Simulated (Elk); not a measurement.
# Magnetic state of NaFeO2 from several starts, part 2 of 2

Wanted: the moments of NaFeO2 and the energy of each order that was tried.

Elk 11.2.3 (patched build); PBE with U = 4.50 eV on Fe d; all-electron APW+lo, Dirac cores, scalar-relativistic bands.

So far. Step 2 (Start 1: ferro +): After 25 cycles the largest moment stands at 4.20 μB.

The database entry behind the starting cell differs from later determinations by our own check (an axis about 1.0 % short against later determinations), so it need not match the best structure at ambient conditions.

## Step 3: Order 2, typed as antiferro q=(1/2,1/2,1/2) +-

Reversing part of the moments tests the sign of the couplings between them.

This order needs a doubled cell of 8 atoms. Its mesh is chosen so that both cells sample the same points.

Input file elk.in:

```
tasks
  0

xctype
  20

rgkmax
  7.0

nempty
  8

swidth
  0.001837

reducebf
  0.6

epsengy
  1e-05

maxscl
  100

lmaxi
  3

lmaxo
  10

lmaxapw
  10

spinpol
  .true.

sppath
  './'

avec
  5.70458757899 3.29354517407 20.07401813066
  0.00000000000 3.29354517407 20.07401813066
  2.85229378949 -1.64677258723 20.07401813066

atoms
  3
  'Na.in'
  2
  0.0000000000 0.0000000000 0.0000000000   0.000000 0.000000 0.000000
  0.5000000000 0.0000000000 0.0000000000   0.000000 0.000000 0.000000
  'Fe.in'
  2
  0.7500000000 0.5000000000 0.5000000000   0.000000 0.000000 -0.400000
  0.2500000000 0.5000000000 0.5000000000   0.000000 0.000000 0.400000
  'O.in'
  4
  0.6110000000 0.7780000000 0.7780000000   0.000000 0.000000 0.000000
  0.1110000000 0.7780000000 0.7780000000   0.000000 0.000000 0.000000
  0.8890000000 0.2220000000 0.2220000000   0.000000 0.000000 0.000000
  0.3890000000 0.2220000000 0.2220000000   0.000000 0.000000 0.000000

ngridk
  5 10 10

dft+u
  1 1
  2 2 0.165372 0.000000
```

Run with:

```sh
> OMP_NUM_THREADS=8 elk
```

Numbers of over 12 decimals in the logs are rounded to 6 here.

The program printed:

```text
Warning(init1): few empty states an atom for a second variation :    8.000000000
 they are its basis, with spin, DFT+U, afieldc (12 by default), in Hartree-Fock and RDMFT; 30 and more for pressures

--- INFO.OUT ---
┌─────────────────────────┐
│ Elk code version 11.2.3 │
└─────────────────────────┘

All units are atomic (Hartree, Bohr, etc.)

┌─────────────────────────────────────────────────┐
│ Ground-state run starting from atomic densities │
└─────────────────────────────────────────────────┘

Lattice vectors :
   5.704587579       3.293545174       20.07401813
   0.000000000       3.293545174       20.07401813
   2.852293789      -1.646772587       20.07401813

Species : 1 (Na)
 parameters loaded from : Na.in
 name : sodium
 nuclear charge    :   -11.00000000
 electronic charge :    11.00000000
 atomic mass :    41907.78703
 muffin-tin radius :    2.200000000
 number of radial points in muffin-tin :    793
 inner part over the whole radius :   0.9883648912E-02
 number on inner part of muffin-tin    :    551
 approximate nuclear radius :   0.5574345702E-04
 number of mesh points to nuclear radius :    238
 atomic positions (lattice), magnetic fields (Cartesian) :
  1 :   0.00000000  0.00000000  0.00000000    0.00000000  0.00000000  0.00000000
  2 :   0.50000000  0.00000000  0.00000000    0.00000000  0.00000000  0.00000000

Species : 2 (Fe)
 parameters loaded from : Fe.in
 name : iron
 nuclear charge    :   -26.00000000
 electronic charge :    26.00000000
 atomic mass :    101799.2075
 muffin-tin radius :    2.080570886
 number of radial points in muffin-tin :    993
 inner part over the whole radius :   0.9850410839E-02
 number on inner part of muffin-tin    :    697
 approximate nuclear radius :   0.7160107270E-04
 number of mesh points to nuclear radius :    335
 atomic positions (lattice), magnetic fields (Cartesian) :
  1 :  -0.25000000  0.50000000  0.50000000    0.00000000  0.00000000 -0.40000000
  2 :   0.25000000  0.50000000  0.50000000    0.00000000  0.00000000  0.40000000

Species : 3 (O)
 parameters loaded from : O.in
 name : oxygen
 nuclear charge    :   -8.000000000
 electronic charge :    8.000000000
 atomic mass :    29165.12205
 muffin-tin radius :    1.560428165
 number of radial points in muffin-tin :    593
 inner part over the whole radius :   0.9911600907E-02
 number on inner part of muffin-tin    :    406
 approximate nuclear radius :   0.5115538663E-04
 number of mesh points to nuclear radius :    175
 atomic positions (lattice), magnetic fields (Cartesian) :
  1 :  -0.38900000 -0.22200000 -0.22200000    0.00000000  0.00000000  0.00000000
  2 :   0.11100000 -0.22200000 -0.22200000    0.00000000  0.00000000  0.00000000
  3 :  -0.11100000  0.22200000  0.22200000    0.00000000  0.00000000  0.00000000
  4 :   0.38900000  0.22200000  0.22200000    0.00000000  0.00000000  0.00000000

Total number of atoms per unit cell :    8
Total muffin-tin volume :    228.3176277
 ratio of muffin-tin to unit cell volume :   0.4035766172

Spin treatment :
 spin-polarised
 global magnetic field (Cartesian) :    0.000000000       0.000000000       0.000000000
 collinear magnetisation in z-direction

Number of Bravais lattice symmetries :   12
Number of crystal symmetries         :   24
Crystal has inversion symmetry
Real symmetric eigensolver will be used

k-point grid :      5    10    10
k-point offset :    0.000000000       0.000000000       0.000000000
k-point set is reduced with full crystal symmetry group
Total number of k-points :       58

Muffin-tin radius times maximum |G+k| :    7.000000000
 using average radius
Maximum |G+k| for APW functions       :    3.783054158
Maximum (1/2)|G+k|²                   :    7.155749380
Maximum |G| for potential and density :    12.00000000
Constant for pseudocharge density :    7
 order of it for each species :   14  14  14
 order of it for pair densities of each species (exact exchange by exxq0 0: 18) :   14  12   5
Radial integration step length :    1

G-vector grid sizes :     81    80    80
Number of G-vectors :    16457

Maximum angular momentum used for
 APW functions            :   10
 outer part of muffin-tin :   10
 inner part of muffin-tin :    3

Number of empty states         :     64
Total number of valence states :    204
Total number of core states    :     32

Third-order local-orbitals added for an l without core states : T
Total number of local-orbitals :    100

Exchange-correlation functional :     20     0     0
 Perdew-Burke-Ernzerhof, Phys. Rev. Lett. 77, 3865 (1996)
 gradient requirement :    1
 generalised gradient approximation (GGA)

DFT+U calculation
 fully localised limit (FLL)
 see Phys. Rev. B 52, R5467 (1995)
 species : 2 (Fe), l = 2, U =   0.16537200, J =   0.00000000

Smearing type :    3
 Fermi-Dirac
Smearing width :   0.1837000000E-02
Effective electronic temperature (K) :    580.0787206

Mixing type :    3
 Broyden mixing, J. Phys. A: Math. Gen. 17, L317 (1984)

Kohn-Sham potential initialised from atomic data

┌──────────────────────────────┐
│ Self-consistent loop started │
└──────────────────────────────┘

┌─────────────────┐
│ Loop number : 1 │
└─────────────────┘

Energies :
 Fermi                       :     0.127651
 sum of occupied eigenvalues :     -1806.1396092667
 electron kinetic            :      3204.1896322435
 core electron kinetic       :      2758.6230166617
 Coulomb                     :     -6201.2782585576
 Coulomb potential           :     -4781.5963821837
 nuclear-nuclear             :     -499.95702175927
 electron-nuclear            :     -6637.8704658927
 Hartree                     :      936.54922909434
 Madelung                    :     -3810.4800674658
 xc potential                :     -228.37905116228
 xc effective B-field        :    -0.463263
 external B-field            :      0.000000
 exchange                    :     -171.04054909485
 correlation                 :     -4.271444
 DFT+U                       :     0.624550
 electron entropic           :    -0.35193952172620E-02
 total energy                :     -3171.7795887702
 (external B-field energy excluded from total)

Density of states at Fermi energy :    334.7808517
 (states/Hartree/unit cell)

Estimated indirect band gap :   0.1027034217E-02
 from k-point 5 to k-point 26
Estimated direct band gap   :   0.2662048533E-02
 at k-point 5

Charges :
 core                        :    32.00000000
 valence                     :    74.00000000
 interstitial                :    8.520239636
 muffin-tins (core leakage)
  species : 1 (Na)
   atom 1                    :    10.02134954     ( -0.9715865712E-07)
   atom 2                    :    10.02134954     ( -0.9715865712E-07)
  species : 2 (Fe)
   atom 1                    :    23.65821808     ( -0.2176089016E-06)
   atom 2                    :    23.65821808     ( -0.2176089016E-06)
  species : 3 (O)
   atom 1                    :    7.530156283     ( -0.9324264427E-07)
   atom 2                    :    7.530156283     ( -0.9324264427E-07)
   atom 3                    :    7.530156283     ( -0.9324264427E-07)
   atom 4                    :    7.530156283     ( -0.9324264427E-07)
 total in muffin-tins        :    97.47976036
 total calculated charge     :    105.9999852
 total charge                :    106.0000000
 error                       :   0.1478518043E-04

Moments :
 interstitial                :   0.2421411499E-15
 muffin-tins
  species : 1 (Na)
   atom 1                    :   0.5338767482E-24
   atom 2                    :  -0.5338767482E-24
  species : 2 (Fe)
   atom 1                    :    3.310749905
   atom 2                    :   -3.310749905
  species : 3 (O)
   atom 1                    :  -0.9891550631E-01
   atom 2                    :   0.9891550631E-01
   atom 3                    :  -0.9891550631E-01
   atom 4                    :   0.9891550631E-01
 total in muffin-tins        :    0.000000000
 total moment                :   0.2421411499E-15

[... earlier loops left out ...]

┌──────────────────┐
│ Loop number : 25 │
└──────────────────┘

Energies :
 Fermi                       :     0.233665
 sum of occupied eigenvalues :     -1796.6423550312
 electron kinetic            :      3206.4613086765
 core electron kinetic       :      2758.1994895631
 Coulomb                     :     -6203.4107554037
 Coulomb potential           :     -4776.2420470335
 nuclear-nuclear             :     -499.95702175927
 electron-nuclear            :     -6647.3227297065
 Hartree                     :      943.86899606208
 Madelung                    :     -3815.2897318870
 xc potential                :     -226.09110624440
 xc effective B-field        :    -0.770510
 external B-field            :      0.000000
 exchange                    :     -170.94802120547
 correlation                 :     -4.277492
 DFT+U                       :     0.784910
 electron entropic           :    -0.20702386845260E-08
 total energy                :     -3171.3900492397
 (external B-field energy excluded from total)

Density of states at Fermi energy :   0.3457206373E-04
 (states/Hartree/unit cell)

Estimated indirect band gap :   0.5835525507E-01
 from k-point 38 to k-point 34
Estimated direct band gap   :   0.5950389919E-01
 at k-point 18

Charges :
 core                        :    32.00000000
 valence                     :    74.00000000
 interstitial                :    9.271876016
 muffin-tins (core leakage)
  species : 1 (Na)
   atom 1                    :    10.09268752     ( -0.9715865712E-07)
   atom 2                    :    10.09268752     ( -0.9715865712E-07)
  species : 2 (Fe)
   atom 1                    :    24.05709828     ( -0.2176094931E-06)
   atom 2                    :    24.05709828     ( -0.2176094931E-06)
  species : 3 (O)
   atom 1                    :    7.107138098     ( -0.8702864696E-07)
   atom 2                    :    7.107138098     ( -0.8702864696E-07)
   atom 3                    :    7.107138098     ( -0.8702864696E-07)
   atom 4                    :    7.107138098     ( -0.8702864696E-07)
 total in muffin-tins        :    96.72812398
 total calculated charge     :    105.9999874
 total charge                :    106.0000000
 error                       :   0.1261448404E-04

Moments :
 interstitial                :   0.3052752845E-15
 muffin-tins
  species : 1 (Na)
   atom 1                    :   0.2689161849E-23
   atom 2                    :  -0.2689161849E-23
  species : 2 (Fe)
   atom 1                    :    4.203324613
   atom 2                    :   -4.203324613
  species : 3 (O)
   atom 1                    :  -0.2711683025
   atom 2                    :   0.2711683025
   atom 3                    :  -0.2711683025
   atom 4                    :   0.2711683025
 total in muffin-tins        :    0.000000000
 total moment                :   0.3052752845E-15

┌──────────────────────────────┐
│ Self-consistent loop stopped │
└──────────────────────────────┘

Wrote STATE.OUT
```

Run time: 24 min. Hardware: 8 threads of Arm Neoverse V2, shared host; peak memory 1.6 GiB.

Spin moment in the muffin-tin sphere by atom:

```csv
atom,spin moment in the muffin-tin sphere (μB)
Na1,0.00
Na2,0.00
Fe3,4.20
Fe4,-4.20
O5,-0.27
O6,0.27
O7,-0.27
O8,0.27
```

Read from the output:

* density of states at the Fermi level: 1.27e-6 states/eV/cell
* moment between the spheres: 0 μB
* magnetization: 0 μB
* final state: antiferromagnetic

It lies 1.41 meV a seeded atom under the first start, and its largest moment is 4.20 μB against 4.20 μB.

## Step 4: Start 3: no spin polarisation

A run without seeds gives the energy of the state without moments.

Input file elk.in:

```
tasks
  0

xctype
  20

rgkmax
  7.0

nempty
  8

swidth
  0.001837

epsengy
  1e-05

maxscl
  100

lmaxi
  3

lmaxo
  10

lmaxapw
  10

sppath
  './'

avec
  2.85229378949 1.64677258704 10.03700906533
  -2.85229378949 1.64677258704 10.03700906533
  0.00000000000 -3.29354517426 10.03700906533

atoms
  3
  'Na.in'
  1
  0.0000000000 0.0000000000 0.0000000000   0.000000 0.000000 0.000000
  'Fe.in'
  1
  0.5000000000 0.5000000000 0.5000000000   0.000000 0.000000 0.000000
  'O.in'
  2
  0.7780000000 0.7780000000 0.7780000000   0.000000 0.000000 0.000000
  0.2220000000 0.2220000000 0.2220000000   0.000000 0.000000 0.000000

ngridk
  10 10 10

dft+u
  1 1
  2 2 0.165372 0.000000
```

Run with:

```sh
> OMP_NUM_THREADS=8 elk
```

The program printed:

```text
Warning(init1): few empty states an atom for a second variation :    8.000000000
 they are its basis, with spin, DFT+U, afieldc (12 by default), in Hartree-Fock and RDMFT; 30 and more for pressures

--- INFO.OUT ---
┌─────────────────────────┐
│ Elk code version 11.2.3 │
└─────────────────────────┘

All units are atomic (Hartree, Bohr, etc.)

┌─────────────────────────────────────────────────┐
│ Ground-state run starting from atomic densities │
└─────────────────────────────────────────────────┘

Lattice vectors :
[...]
species : 1 (Na)
   atom 1                    :    10.07963228     ( -0.9715865401E-07)
  species : 2 (Fe)
   atom 1                    :    24.28332692     ( -0.2176090952E-06)
  species : 3 (O)
   atom 1                    :    7.037391123     ( -0.8872482926E-07)
   atom 2                    :    7.037391123     ( -0.8872482926E-07)
 total in muffin-tins        :    48.43774144
 total calculated charge     :    52.99999542
 total charge                :    53.00000000
 error                       :   0.4583993373E-05

┌──────────────────────────────┐
│ Self-consistent loop stopped │
└──────────────────────────────┘

Wrote STATE.OUT

[key lines of the parts left out:]
total energy                :     -1585.6396190035
```

It took 2.4 min on 8 threads; peak memory 0.65 GiB.

Read from the output:

```
density of states at the Fermi level : 1.854 states/eV/cell
final state                          : non-magnetic (no spin polarisation)
```

It lies 1506 meV a seeded atom over the first start.

## Step 5: Energies of the orders

These are free energies at a smearing of 0.05 eV, so its entropy term is in the differences. They are divided by the number of seeded atoms, so that cells of unlike size compare. Wavevectors q in the names are fractions of the reciprocal vectors of the first run's cell.

Orders:

```csv
start,final state,typed order kept,energy over the lowest (meV a seeded atom),largest sphere moment (μB),net moment (μB a primitive cell),DOS at the Fermi level (states/eV a primitive cell),mesh matched,CPU time (s)
ferro +,ferromagnetic,yes,1.413,4.204,5,0,yes,3945
"antiferro q=(1/2,1/2,1/2) +-",antiferromagnetic,yes,0,4.203,0,0,yes,9801
no spin polarisation,non-magnetic,-,1508,0,0,1.854,yes,1099
```

## Step 6: Summary of results

- lowest state found: antiferromagnetic (typed antiferro q=(1/2,1/2,1/2) +-)
- largest site moment: 4.20 μB
- next state: ferromagnetic, 1.41 meV a seeded atom higher
- run without spin seeds, over the lowest: 1508 meV a seeded atom

What this shows: The lowest state found is antiferromagnetic, reached from the start antiferro q=(1/2,1/2,1/2) +-, with moments up to 4.20 μB. The two lowest states lie so close that the mesh, the functional or spin–orbit coupling could swap them. Under a U a spinless open shell is left with part-filled orbitals, which the U penalises, so its energy is no clean measure of what the moments gain. This is the lowest of 3 finished starts, no proof of the ground state.

[Logs and program files are shortened in this print: banners, set-up blocks, solver, clock and traceback lines can be left out without a mark of their own.]

[Logs are printed without paths, hosts, clocks, repeated set-up lines and the standing remarks that a program may print on its own settings, such as how far it seeks lower states.]

[Hosts, paths, dates, database ids (printed as entryN), source tags and the programs' standing remarks are cut or masked in the printed files.]

[Where a cell is said to come from a database of computed structures, the database is the Materials Project.]
